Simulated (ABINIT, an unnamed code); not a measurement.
# SrTaNO2 (Pmm2): G0W0 on several meshes in ABINIT

Aim: the GW shift of SrTaNO2 (Pmm2) against the k mesh.

Calculated with ABINIT 10.8.3; LDA and many-body steps on it, plane waves.

Most raw output is cut from this account.

## Step 1: Set-up

It takes space group Pmm2 (No. 25, orthorhombic). Conventional cell: a = 4.055 Å, b = 4.098 Å, c = 4.076 Å, α = 90.00°, β = 90.00°, γ = 90.00°. Nearest to Sr lie 4 N at 2.81 to 2.94 Å and 8 O at 2.88 to 2.89 Å. Nearest to Ta lie 4 O at 1.98 to 2.09 Å and 2 N at 2.05 Å. N has 2 Ta at 2.05 Å and 4 Sr at 2.81 to 2.94 Å nearest. Nearest to O lie 2 Ta at 2.03 Å and 4 Sr at 2.89 Å. O has 2 Ta at 1.98 to 2.09 Å and 4 Sr at 2.88 Å nearest. Farther neighbours and most contacts between anions are not listed.

The cell and positions are those that the Materials Project relaxed with its own functionals (PBE, PBE+U or r2SCAN), kept fixed. Spin-orbit coupling is left out unless a step names it.

## Step 2: Empty states on the mesh, 2×2×2 mesh, 142 bands

This step: ABINIT 10.8.3; DFT, LDA, plane waves, norm-conserving pseudopotentials.

The sums over transitions need many empty states on a uniform mesh; this step solves for them.

run.abi

```
acell 3*1.0 Angstrom
rprim 
  4.055456000000 0.000000000000 0.000000000000
  0.000000000000 4.097852000000 0.000000000000
  0.000000000000 0.000000000000 4.075672000000
ntypat 4
znucl 38 73 7 8
natom 5
typat 1 2 3 4 4
xred 
  0.000000000000 0.000000000000 0.004458000000
  0.500000000000 0.500000000000 0.511321000000
  0.500000000000 0.000000000000 0.481143000000
  0.000000000000 0.500000000000 0.504843000000
  0.500000000000 0.500000000000 0.998236000000
pp_dirpath "pseudos"
pseudos "Sr.upf, Ta.upf, N.upf, O.upf"
ecut 36
ngkpt 2 2 2
nshiftk 1
shiftk 0 0 0
kptopt 1
chksymbreak 0
iscf -2
irdden 1
istwfk *1
nband 142
nbdbuf 12
tolwfr 1e-09
nstep 60
prtvol 0
indata_prefix "in"
outdata_prefix "out"
tmpdata_prefix "tmp"
```

Launch:

```bash
OMP_NUM_THREADS=1 mpirun -n 4 abinit run.abi > log
```

Wall time 56 s (4 MPI ranks of Arm Neoverse V2, shared host); peak memory 0.39 GiB.

Numbers from this step:

| Quantity | Value |
| --- | --- |
| gap | 0.7105 eV |
| k of the valence top | 0, 0, 0.5 |
| k of the conduction bottom | 0, 0, 0 |
| least direct gap | 0.9023 eV |
| k points computed | 8 |
| lowest point of the top converged band, above the valence top | 68.1749 eV |

On this mesh the gap is 0.710 eV.

The density comes from a self-consistent run that is not shown.

## Step 3: Screening, 2×2×2 mesh, 64 bands, screening to 114.3 eV

The RPA dielectric matrix is built and inverted for each q.

This step: RPA screening on LDA, plane waves, norm-conserving pseudopotentials.

Changes to run.abi since step 2:

```diff
@@ -23,10 +23,11 @@
 chksymbreak 0
-iscf -2
-irdden 1
 istwfk *1
-nband 142
-nbdbuf 12
-tolwfr 1e-09
-nstep 60
-prtvol 0
+occopt 1
+irdwfk 1
+optdriver 3
+nband 64
+ecuteps 4.2
+inclvkb 2
+awtr 1
+symchi 1
 indata_prefix "in"
```

It took 13 s on 4 MPI ranks; peak memory 0.81 GiB; 50 s of CPU time.

This step gave:

- ε∞ with local fields, on this mesh, along the program's q direction: 24.37
- the same without local fields: 27.73
- plasma frequency: 28.54 eV
- plane waves in the screening matrix: 179

Local fields lower ε∞ by 12 %. On a Γ-centred mesh this coarse the value itself is usually too large, while a short band sum pulls it down.

## Step 4: 2×2×2

The self-energy is evaluated for the states that the input lists, and the levels follow from it, in one-shot runs by the linearised quasiparticle equation.

This step: G0W0 on LDA, plane waves, norm-conserving pseudopotentials.

Changes to run.abi since step 3:

```diff
@@ -26,8 +26,17 @@
 irdwfk 1
-optdriver 3
+optdriver 4
 nband 64
+gwcalctyp 0
+ecutsigx 36
+symsigma 1
+nkptgw 2
+kptgw 
+  0.0000000000 0.0000000000 0.5000000000
+  0.0000000000 0.0000000000 0.0000000000
+bdgw 
+  19 22
+  19 22
 ecuteps 4.2
-inclvkb 2
-awtr 1
-symchi 1
+irdscr 1
+ppmodel 1
 indata_prefix "in"
```

The job ended after 5.1 s (4 MPI ranks; peak memory 0.5 GiB; 20 s of CPU time).

This step gave:

```yaml
g0w0_gap_on_the_points_computed: 1.629 eV
starting_gap_on_the_mesh: 0.7105 eV
k_of_the_valence_top: 0, 0, 0.5
k_of_the_conduction_bottom: 0, 0, 0
z_at_the_valence_top: 0.773
z_at_the_conduction_bottom: 0.813
least_direct_g0w0_gap_on_the_computed_points: 1.755 eV
```

The gap on the mesh goes from 0.71 eV to 1.63 eV, a correction of +0.92 eV.

## Step 5: Empty states on the mesh, 4×4×4 mesh, 70 bands

This step: DFT, LDA, plane waves, norm-conserving pseudopotentials.

Changes to run.abi since step 4:

```diff
@@ -18,3 +18,3 @@
 ecut 36
-ngkpt 2 2 2
+ngkpt 4 4 4
 nshiftk 1
@@ -23,20 +23,10 @@
 chksymbreak 0
+iscf -2
+irdden 1
 istwfk *1
-occopt 1
-irdwfk 1
-optdriver 4
-nband 64
-gwcalctyp 0
-ecutsigx 36
-symsigma 1
-nkptgw 2
-kptgw 
-  0.0000000000 0.0000000000 0.5000000000
-  0.0000000000 0.0000000000 0.0000000000
-bdgw 
-  19 22
-  19 22
-ecuteps 4.2
-irdscr 1
-ppmodel 1
+nband 70
+nbdbuf 6
+tolwfr 1e-09
+nstep 60
+prtvol 0
 indata_prefix "in"
```

It took 59 s on 4 MPI ranks; peak memory 0.42 GiB; 3.9 min of CPU time.

Numbers from this step:

| Item | Value |
| --- | --- |
| gap | 0.7105 eV |
| k of the valence top | 0, 0, 0.5 |
| k of the conduction bottom | 0, 0, 0 |
| least direct gap | 0.9023 eV |
| k points computed | 27 |
| lowest point of the top converged band, above the valence top | 32.99 eV |

On this mesh the gap is 0.710 eV.

## Step 6: Screening, 4×4×4 mesh, 64 bands, screening to 114.3 eV

This step: RPA screening on LDA, plane waves, norm-conserving pseudopotentials.

Changes to run.abi since step 5:

```diff
@@ -23,10 +23,11 @@
 chksymbreak 0
-iscf -2
-irdden 1
 istwfk *1
-nband 70
-nbdbuf 6
-tolwfr 1e-09
-nstep 60
-prtvol 0
+occopt 1
+irdwfk 1
+optdriver 3
+nband 64
+ecuteps 4.2
+inclvkb 2
+awtr 1
+symchi 1
 indata_prefix "in"
```

The job ended after 1.7 min (4 MPI ranks; peak memory 1.7 GiB; 6.7 min of CPU time).

Numbers from this step:

| Property | Result |
| --- | --- |
| ε∞ with local fields, on this mesh, along the program's q direction | 10.01 |
| the same without local fields | 10.68 |
| plasma frequency | 28.54 eV |
| plane waves in the screening matrix | 179 |

## Step 7: 4×4×4

This step: G0W0 on LDA, plane waves, norm-conserving pseudopotentials.

Changes to run.abi since step 6:

```diff
@@ -26,8 +26,17 @@
 irdwfk 1
-optdriver 3
+optdriver 4
 nband 64
+gwcalctyp 0
+ecutsigx 36
+symsigma 1
+nkptgw 2
+kptgw 
+  0.0000000000 0.0000000000 0.5000000000
+  0.0000000000 0.0000000000 0.0000000000
+bdgw 
+  19 22
+  19 22
 ecuteps 4.2
-inclvkb 2
-awtr 1
-symchi 1
+irdscr 1
+ppmodel 1
 indata_prefix "in"
```

Wall time 10 s (4 MPI ranks); peak memory 1.5 GiB.

Numbers from this step:

| Quantity | Value |
| --- | --- |
| G0W0 gap on the points computed | 1.887 eV |
| starting gap on the mesh | 0.7105 eV |
| k of the valence top | 0, 0, 0.5 |
| k of the conduction bottom | 0, 0, 0 |
| Z at the valence top | 0.781 |
| Z at the conduction bottom | 0.817 |
| least direct G0W0 gap on the computed points | 1.928 eV |

Against G0W0 in ABINIT (2×2×2 mesh, 64 bands, screening to 114.3 eV, Godby-Needs plasmon pole), the gap moves by +0.258 eV.

## Step 8: Side by side

Times are wall times on 4 MPI ranks of Arm Neoverse V2, shared host, good to a factor of about two. A run's time includes the screening step that it read.

```csv
run,mesh,bands,screening cutoff (eV),DFT gap (eV),gap on the mesh (eV),direct (eV),ε∞ used,time
2×2×2,2×2×2,64,114.3,0.710,1.629,1.755,24.37,18 s
4×4×4,4×4×4,64,114.3,0.710,1.887,1.928,10.01,1.9 min
```

## Step 9: Outcome

- 2×2×2: 1.629 eV
- 4×4×4: 1.887 eV
- known limits: not at the basis limit; no spin-orbit coupling; coarse k mesh

4×4×4: +0.258 eV against 2×2×2. Bands and cutoff are finite, so the gap is not at the basis limit. The miss can reach some tenths of an eV and take either sign; the mesh is an error of its own. In the G0W0 runs levels were corrected at 2 k points alone, so a gap called «on the mesh» is the least over those, and an edge elsewhere would be missed. The 2×2×2 mesh is coarse for this cell, which bears on the long-range parts of exchange and screening. The many-body steps are scalar-relativistic: spin-orbit coupling is not in them.

[Paths, hosts, dates, memory and timing lines, banners, echoed tables and standing remarks are left out of the program output.]

[Logs are printed without paths, hosts, clocks, repeated set-up lines and the standing remarks that a program may print on its own settings, such as how far it seeks lower states.]

[Runs of the session that timed out or met a known fault of the program may be left out.]

[Hosts, paths, dates, database ids (printed as entryN), source tags and the programs' standing remarks are cut or masked in the printed files.]

[G0W0 gaps are taken among the corrected bands and points alone; a level outside them can change the order at an edge.]

[Where the unnamed code stands beside ABINIT at settings called matched, ABINIT's density can come from a denser mesh and the files from another edition; pairs whose starting gaps differed by over 0.03 eV were left out, so agreement reads better than it is.]
